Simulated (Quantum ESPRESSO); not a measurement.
**The (211) face of bcc Li (8-atom slab): surface electronic structure**

Wanted: the bands by layer, the work function or ionisation potential, and valence spectra of the (211) face of bcc Li (8-atom slab).

Method: DFT, PBE, plane waves, ultrasoft GBRV pseudopotentials, scalar-relativistic, in Quantum ESPRESSO 7.5.

## (1) Set-up

Symmetry: Im-3m, No. 229, cubic system. Conventional cell: a = 3.509 Å, b = 3.509 Å, c = 3.509 Å, α = 90.00°, β = 90.00°, γ = 90.00°. Nearest to Li lie 8 Li at 3.04 Å.

## (2) The crystal that the slab is cut from: self-consistent run

The crystal itself, as given and without relaxation, is the reference for what the surface changes.

Input file scf.in:

```
&control
  calculation = 'scf'
  prefix = 'pes'
  outdir = './tmp'
  pseudo_dir = './pp'
  tprnfor = .true.
  tstress = .true.
/
&system
  ibrav = 0
  nat = 1
  ntyp = 1
  ecutwfc = 40.0
  ecutrho = 200.0
  occupations = 'smearing'
  nbnd = 14
  smearing = 'fd'
  degauss = 0.00367
/
&electrons
  conv_thr = 1e-09
  mixing_beta = 0.5
  electron_maxstep = 120
/
ATOMIC_SPECIES
Li 6.9400 li_pbe_v1.4.uspp.F.UPF
CELL_PARAMETERS angstrom
 -1.754650000 1.754650000 1.754650000
 1.754650000 -1.754650000 1.754650000
 1.754650000 1.754650000 -1.754650000
ATOMIC_POSITIONS crystal
Li 0.000000000 0.000000000 0.000000000
K_POINTS automatic
16 16 16 0 0 0
```

The run is started by

```console
> OMP_NUM_THREADS=1 mpirun -n 8 pw.x -nk 8 -in scf.in > scf.out
```

The log of the run:

```text
Program PWSCF v.7.5 starts

     This program is part of the open-source Quantum ESPRESSO suite
     for quantum simulation of materials; please cite
         "P. Giannozzi et al., J. Phys.:Condens. Matter 21 395502 (2009);
         "P. Giannozzi et al., J. Phys.:Condens. Matter 29 465901 (2017);
         "P. Giannozzi et al., J. Chem. Phys. 152 154105 (2020);
          URL
     in publications or presentations arising from this work. More details at

     Parallel version (MPI & OpenMP), running on       8 processor cores
     Number of MPI processes:                 8
     Threads/MPI process:                     1

     MPI processes distributed on     1 nodes
     1686 MiB available memory on the printing compute node when the environment starts

     Current dimensions of program PWSCF are:
     Max number of different atomic species (ntypx) = 10
     Max number of k-points (npk) =  40000
     Max angular momentum in pseudopotentials (lmaxx) =  4
     Message from routine setup:
     using ibrav=0 with symmetry is DISCOURAGED, use correct ibrav instead

     K-points division:     npool     =       8
     Subspace diagonalization in iterative solution of the eigenvalue problem:
     a serial algorithm will be used

     G-vector sticks info
     --------------------
     sticks:   dense  smooth     PW     G-vecs:    dense   smooth      PW
     Sum         487     399    159                 6963     5017    1253

     Using Slab Decomposition

     bravais-lattice index     =            0
     lattice parameter (alat)  =       5.7431  a.u.
     unit-cell volume          =     145.8237 (a.u.)^3
     number of atoms/cell      =            1
     number of atomic types    =            1
     number of electrons       =         3.00
     number of Kohn-Sham states=           14
     kinetic-energy cutoff     =      40.0000  Ry
     charge density cutoff     =     200.0000  Ry
     scf convergence threshold =      1.0E-09
     mixing beta               =       0.5000
     number of iterations used =            8  plain     mixing
     Exchange-correlation=  SLA  PW   PBX  PBC
                           (   1   4   3   4   0   0   0)

     celldm(1)=   5.743148  celldm(2)=   0.000000  celldm(3)=   0.000000
     celldm(4)=   0.000000  celldm(5)=   0.000000  celldm(6)=   0.000000

     crystal axes: (cart. coord. in units of alat)
               a(1) = (  -0.577350   0.577350   0.577350 )
               a(2) = (   0.577350  -0.577350   0.577350 )
               a(3) = (   0.577350   0.577350  -0.577350 )

     reciprocal axes: (cart. coord. in units 2 pi/alat)
               b(1) = ( -0.000000  0.866025  0.866025 )
               b(2) = (  0.866025 -0.000000  0.866025 )
               b(3) = (  0.866025  0.866025  0.000000 )

     PseudoPot. # 1 for Li read from file:
     ./pp/li_pbe_v1.4.uspp.F.UPF
     Pseudo is Ultrasoft, Zval =  3.0
     Generated by new atomic code, or converted to UPF format
     Using radial grid of  751 points,  5 beta functions with:
                l(1) =   0
                l(2) =   0
                l(3) =   0
                l(4) =   1
                l(5) =   1
     Q(r) pseudized with 10 coefficients,  rinner =    1.150   1.150   1.150

     atomic species   valence    mass     pseudopotential
     Li                3.00     6.94000     Li( 1.00)

     48 Sym. Ops., with inversion, found

   Cartesian axes

     site n.     atom                  positions (alat units)
         1        Li     tau(   1) = (   0.0000000   0.0000000   0.0000000  )

     number of k points=   145  Fermi-Dirac smearing, width (Ry)=  0.0037

     Number of k-points >= 100: set verbosity='high' to print them.

     Dense  grid:     6963 G-vectors     FFT dimensions: (  25,  25,  25)

     Smooth grid:     5017 G-vectors     FFT dimensions: (  24,  24,  24)

     Estimated max dynamical RAM per process >       8.02 MB

     Estimated total dynamical RAM >      52.29 MB

     Initial potential from superposition of free atoms

     starting charge       2.5493, renormalised to       3.0000
     Starting wfcs are    5 randomized atomic wfcs +    9 random wfcs

     total cpu time spent up to now is        0.2 secs

     per-process dynamical memory:    10.7 Mb

     Self-consistent Calculation

     iteration #  1     ecut=    40.00 Ry     beta= 0.50
     Davidson diagonalization with overlap
     ethr =  1.00E-02,  avg # of iterations =  6.5

     total cpu time spent up to now is        0.7 secs

     total energy              =     -14.48756111 Ry
     estimated scf accuracy    <       0.16773369 Ry

     iteration #  2     ecut=    40.00 Ry     beta= 0.50
     Davidson diagonalization with overlap
     ethr =  5.59E-03,  avg # of iterations =  1.0

     total cpu time spent up to now is        0.9 secs

     total energy              =     -14.46883951 Ry
     estimated scf accuracy    <       0.03067266 Ry

     iteration #  3     ecut=    40.00 Ry     beta= 0.50
     Davidson diagonalization with overlap
     ethr =  1.02E-03,  avg # of iterations =  1.0

     total cpu time spent up to now is        1.1 secs

     total energy              =     -14.47169464 Ry
     estimated scf accuracy    <       0.00009350 Ry

     iteration #  4     ecut=    40.00 Ry     beta= 0.50
     Davidson diagonalization with overlap
     ethr =  3.12E-06,  avg # of iterations =  5.7

     total cpu time spent up to now is        1.5 secs

     total energy              =     -14.47193549 Ry
     estimated scf accuracy    <       0.00000110 Ry

     iteration #  5     ecut=    40.00 Ry     beta= 0.50
     Davidson diagonalization with overlap
     ethr =  3.67E-08,  avg # of iterations =  2.3

     total cpu time spent up to now is        1.7 secs

     total energy              =     -14.47193653 Ry
     estimated scf accuracy    <       0.00000018 Ry

     iteration #  6     ecut=    40.00 Ry     beta= 0.50
     Davidson diagonalization with overlap
     ethr =  5.85E-09,  avg # of iterations =  1.7

     total cpu time spent up to now is        2.0 secs

     total energy              =     -14.47193657 Ry
     estimated scf accuracy    <       0.00000002 Ry

     iteration #  7     ecut=    40.00 Ry     beta= 0.50
     Davidson diagonalization with overlap
     ethr =  7.98E-10,  avg # of iterations =  1.0

     total cpu time spent up to now is        2.2 secs

     total energy              =     -14.47193656 Ry
     estimated scf accuracy    <       0.00000001 Ry

     iteration #  8     ecut=    40.00 Ry     beta= 0.50
     Davidson diagonalization with overlap
     ethr =  3.70E-10,  avg # of iterations =  1.0

     total cpu time spent up to now is        2.4 secs

     End of self-consistent calculation

     Number of k-points >= 100: set verbosity='high' to print the bands.

     the Fermi energy is     0.7364 ev

!    total energy              =     -14.47193656 Ry
     estimated scf accuracy    <          8.2E-11 Ry
     smearing contrib. (-TS)   =      -0.00031532 Ry
     internal energy E=F+TS    =     -14.47162124 Ry

     The total energy is F=E-TS. E is the sum of the following terms:
     one-electron contribution =      -9.87243742 Ry
     hartree contribution      =       3.70790447 Ry
     xc contribution           =      -3.36815608 Ry
     ewald contribution        =      -4.93893221 Ry

     convergence has been achieved in   8 iterations

     Forces acting on atoms (cartesian axes, Ry/au):

     atom    1 type  1   force =     0.00000000    0.00000000    0.00000000

     Total force =     0.000000     Total SCF correction =     0.000000

     Computing stress (Cartesian axis) and pressure

          total   stress  (Ry/bohr**3)                   (kbar)     P=       -7.99
  -0.00005431  -0.00000000   0.00000000           -7.99       -0.00        0.00
  -0.00000000  -0.00005431   0.00000000           -0.00       -7.99        0.00
   0.00000000   0.00000000  -0.00005431            0.00        0.00       -7.99

     XML data file, charge density, pseudopotentials, collected wavefunctions

     Called by init_run:

     Called by electrons:

     Called by c_bands:

     Called by *egterg:

     Called by h_psi:
                                        0.00s GPU  (     530 calls)

     General routines

     Parallel routines

=------------------------------------------------------------------------------=
   JOB DONE.
=------------------------------------------------------------------------------=
```

Run time: 3 s. Hardware: 8 MPI ranks of Arm Neoverse V1, shared host; 23 s of CPU time.

Numbers from this step:

```yaml
free_energy: -196.9007 eV
fermi_energy: 0.7364 eV
pressure: -0.799 GPa
```

The run ends at a pressure of -0.80 GPa.

[end of part 1 of 8]

[Logs are printed without paths, hosts, clocks, repeated set-up lines and the standing remarks that a program may print on its own settings, such as how far it seeks lower states.]

[Hosts, paths, dates, database ids (printed as entryN), source tags and the programs' standing remarks are cut or masked in the printed files.]

[Maps of the electrostatic potential energy from the unnamed code leave out the sawtooth potential of an applied field or a dipole correction, so their vacuum need not be flat; work functions include it.]
